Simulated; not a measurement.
**Second-order optical response of GaN**

How strongly does GaN double the frequency of light? The cell comes from an older database entry, whose edges can differ from later determinations, mostly by under a per cent.

Program: an electronic-structure code. Level of theory: DFT, PBE, plane-wave PAW, default files, scalar-relativistic, independent-particle optical response without local fields. Results are calculated unless marked as measured.

Most raw output is cut from this account.

The database entry behind the starting cell differs from later determinations by our own check (about 0.3 % short, ideal inner coordinate), so it need not match the best structure at ambient conditions.

## 1. Set-up

It takes space group P6_3mc (No. 186, hexagonal). The conventional cell has a = 3.180 Å, b = 3.180 Å, c = 5.166 Å, α = 90.00°, β = 90.00°, γ = 120.00°. Ga has 4 N at 1.94 to 1.95 Å nearest. N has 4 Ga at 1.94 to 1.95 Å nearest. Farther neighbours and most contacts between anions are not listed.

Structure file:

```cif
data_structure
_symmetry_space_group_name_H-M 'P6_3mc'
_symmetry_Int_Tables_number 186
_cell_length_a 3.1800
_cell_length_b 3.1800
_cell_length_c 5.1660
_cell_angle_alpha 90.000
_cell_angle_beta 90.000
_cell_angle_gamma 120.000
_cell_volume 45.24
loop_
_atom_site_label
_atom_site_type_symbol
_atom_site_symmetry_multiplicity
_atom_site_Wyckoff_symbol
_atom_site_fract_x
_atom_site_fract_y
_atom_site_fract_z
_atom_site_occupancy
Ga1 Ga 2 b 0.66667 0.33333 0.50000 1
N1 N 2 b 0.66667 0.33333 0.87500 1
```

## 2. Ground state and bands

First the ground state: is it a metal or has it a gap?

This step: DFT, PBE, plane-wave PAW, default files, scalar-relativistic, ground state.

input.yaml

```yaml
crystal:
  lattice:
    - [3.18, 0.0, 0.0]
    - [-1.59, 2.753960784, 0.0]
    - [0.0, 0.0, 5.166]
  atoms:
    - { symbol: Ga, position: [0.6666666667, 0.3333333333, 0.5] }
    - { symbol: Ga, position: [0.3333333333, 0.6666666667, 0.0] }
    - { symbol: "N", position: [0.6666666667, 0.3333333333, 0.875] }
    - { symbol: "N", position: [0.3333333333, 0.6666666667, 0.375] }
kpoints:
  mp_grid: { grid: [8, 8, 5] }
  band_path:
    path:
      - [[0.0, 0.0, 0.0], [0.5, 0.0, 0.0], [0.33333333, 0.33333333, 0.0], [0.0, 0.0, 0.0], [0.0, 0.0, 0.5], [0.5, 0.0, 0.5], [0.33333333, 0.33333333, 0.5], [0.0, 0.0, 0.5]]
      - [[0.5, 0.0, 0.5], [0.5, 0.0, 0.0]]
      - [[0.33333333, 0.33333333, 0.0], [0.33333333, 0.33333333, 0.5]]
    npoints: 6
scf:
  occupations: { method: fermi_dirac, width: 0.05 }
  n_extra_bands: 8
hamiltonian:
  xc: pbe
  pseudopotentials: { kind: paw }
output:
  forces: true
  stress: true
  populations: true
  write_bands: true
  write_density: true
  write_potential: true
  elf: true
  volumetric_format: npy
```

Launch:

```console
dft run input.yaml --threads 4 --pin off --max-ram 8192MiB --backend cpu --events-out ev --progress --plain --runs-dir out
```

Elapsed: 1.2 s, on 4 threads of Intel Xeon Platinum 8488C (Sapphire Rapids), shared host; peak memory 0.41 GiB.

Read-outs, printed or worked out from the files:

```
free energy                  : -8335.7960 eV
Fermi energy                 : 10.86 eV
gap by band count            : 1.964 eV
electrons                    : 36
symmetry operations          : 12
pressure                     : 7.291 GPa
gap on the k-mesh            : 1.964 eV
volume                       : 45.24 Å³
gap on the path              : 1.964 eV
least direct gap on the path : 1.964 eV
```

There is a gap, 1.96 eV on the path. The cell is left with a pressure of 7.3 GPa and forces up to 0.14 eV/Å, as it stands unrelaxed at this level.

## 3. Spectrum

The spectrum is a sum over vertical transitions between filled and empty bands at the fixed density, so many empty bands are needed.

This step: DFT, PBE, plane-wave PAW, default files, scalar-relativistic, independent-particle optical response without local fields.

input.yaml, the sections that differ from step 2:

```yaml
kpoints:
  mp_grid: { grid: [8, 8, 5] }
scf:
  occupations: { method: fixed }
output:
  optics:
    e_range: [0, 20]
    de: 0.05
    sigma: 0.1
    nscf_kmesh: { grid: [9, 9, 5] }
    bands: { spectra_wanted_up_to: 20 }
# crystal, hamiltonian: as in step 2
```

Wall time 26 s (4 threads); peak memory 0.81 GiB.

Read-outs, printed or worked out from the files:

- electronic dielectric constant ε∞, mean over x, y and z (by symmetry where fewer were run): 5.919
- absorption onset, first axis (α over 10⁴ cm⁻¹, or the direct gap if that lies higher): 1.985 eV
- main peak of Im epsilon, first axis: 7.874 eV
- photocurrent from vertical transitions in a film 500 nm thick on a perfect mirror (two passes), AM1.5G, no front reflection, all carriers collected: 14.52 mA/cm²
- least direct gap on the mesh: 1.964 eV
- bands summed: 44
- spectra valid up to: 32.30 eV
- program's estimate of the k-sum error in Im epsilon: 0.07 %
- electrons in the f-sum: 16.01

The Im ε has structure finer than the step of the table below, so its rows give means over 0.5 eV, whole bins alone (the curve runs from 0 to 20 eV). Peaks (eV: height): E ∥ x or y 6.60: 8.32, 7.85: 9.02, 9.05: 7.44, 11.00: 7.56; E ∥ z 5.85: 9.69, 7.85: 8.80, 9.75: 6.80, 10.75: 11.1, 11.50: 9.20.

The Im ε by photon energy; means over each step:

| photon energy (eV) | E ∥ x or y | E ∥ z |
| --- | --- | --- |
| 1.5 | 1.6e-5 | 0 |
| 2.0 | 0.358 | 0.279 |
| 2.5 | 1.07 | 1.10 |
| 3.0 | 1.28 | 1.40 |
| 3.5 | 1.40 | 1.57 |
| 4.0 | 1.52 | 1.73 |
| 4.5 | 1.71 | 1.94 |
| 5.0 | 2.20 | 2.33 |
| 5.5 | 4.80 | 4.21 |
| 6.0 | 6.02 | 9.14 |
| 6.5 | 7.35 | 7.80 |
| 7.0 | 6.63 | 7.11 |
| 7.5 | 6.59 | 7.11 |
| 8.0 | 8.59 | 7.43 |
| 8.5 | 5.65 | 4.04 |
| 9.0 | 6.71 | 3.85 |
| 9.5 | 6.32 | 5.57 |
| 10.0 | 4.97 | 4.77 |
| 10.5 | 4.60 | 6.46 |
| 11.0 | 6.97 | 8.57 |
| 11.5 | 6.84 | 8.40 |
| 12.0 | 5.08 | 4.40 |
| 12.5 | 3.38 | 2.57 |
| 13.0 | 2.26 | 1.93 |
| 13.5 | 1.97 | 1.76 |
| 14.0 | 1.86 | 1.65 |
| 14.5 | 1.52 | 1.60 |
| 15.0 | 1.21 | 1.58 |
| 15.5 | 1.04 | 1.21 |
| 16.0 | 0.840 | 0.937 |
| 16.5 | 0.750 | 0.721 |
| 17.0 | 0.907 | 0.680 |
| 17.5 | 0.701 | 0.566 |
| 18.0 | 0.715 | 0.657 |
| 18.5 | 0.687 | 0.630 |
| 19.0 | 0.638 | 0.595 |
| 19.5 | 0.548 | 0.581 |

## 4. Second-order susceptibility

The static χ(2) follows from first-order wave functions by the 2n+1 theorem, local fields included.

This step: DFT, PBE, plane-wave PAW, default files, scalar-relativistic, static second-order response by perturbation theory.

Changes to input.yaml since step 3:

```diff
@@ -17,8 +17,3 @@
   pseudopotentials: { kind: paw }
-output:
-  optics:
-    e_range: [0, 20]
-    de: 0.05
-    sigma: 0.1
-    nscf_kmesh: { grid: [9, 9, 5] }
-    bands: { spectra_wanted_up_to: 20 }
+dielectric:
+  raman: true
```

Wall time 3.4 min (4 threads); peak memory 2.3 GiB; 13 min of CPU time.

Read-outs, printed or worked out from the files:

| Item | Value |
| --- | --- |
| largest chi(2) component at low energy | 6.538 pm/V |

Static second-order susceptibility; symmetry ties some of these components together. Chi2, by row:

| component | χ(2) (pm/V) | d (pm/V) |
| --- | --- | --- |
| xxz | -3.94 | -1.97 |
| yyz | -3.94 | -1.97 |
| zzz | 6.54 | 3.27 |

## 5. Results

```json
{"gap on the path": "1.96 eV", "least direct gap on the path": "1.96 eV", "electronic dielectric constant ε∞, mean over x, y and z (by symmetry where fewer were run) (independent particles)": "5.92", "absorption onset, first axis (α over 10⁴ cm⁻¹, or the direct gap if that lies higher)": "1.99 eV", "main peak of Im epsilon, first axis": "7.87 eV", "photocurrent from vertical transitions in a film 500 nm thick on a perfect mirror (two passes), AM1.5G, no front reflection, all carriers collected": "14.5 mA/cm²", "largest chi(2) component at low energy (second-order susceptibility)": "6.54 pm/V"}
```

What this shows: The largest component at low energy is 6.54 pm/V. In the base spectrum excitons and phonon-assisted transitions are missing, and so are local fields; PBE gaps are as a rule too small, which pulls the onset down and ε∞ up. In the base run ε includes the program's bounded estimate of what the bands above those summed add.

[Logs are printed without paths, hosts, clocks, repeated set-up lines and the standing remarks that a program may print on its own settings, such as how far it seeks lower states.]

[Hosts, paths, dates, database ids (printed as entryN), source tags and the programs' standing remarks are cut or masked in the printed files.]
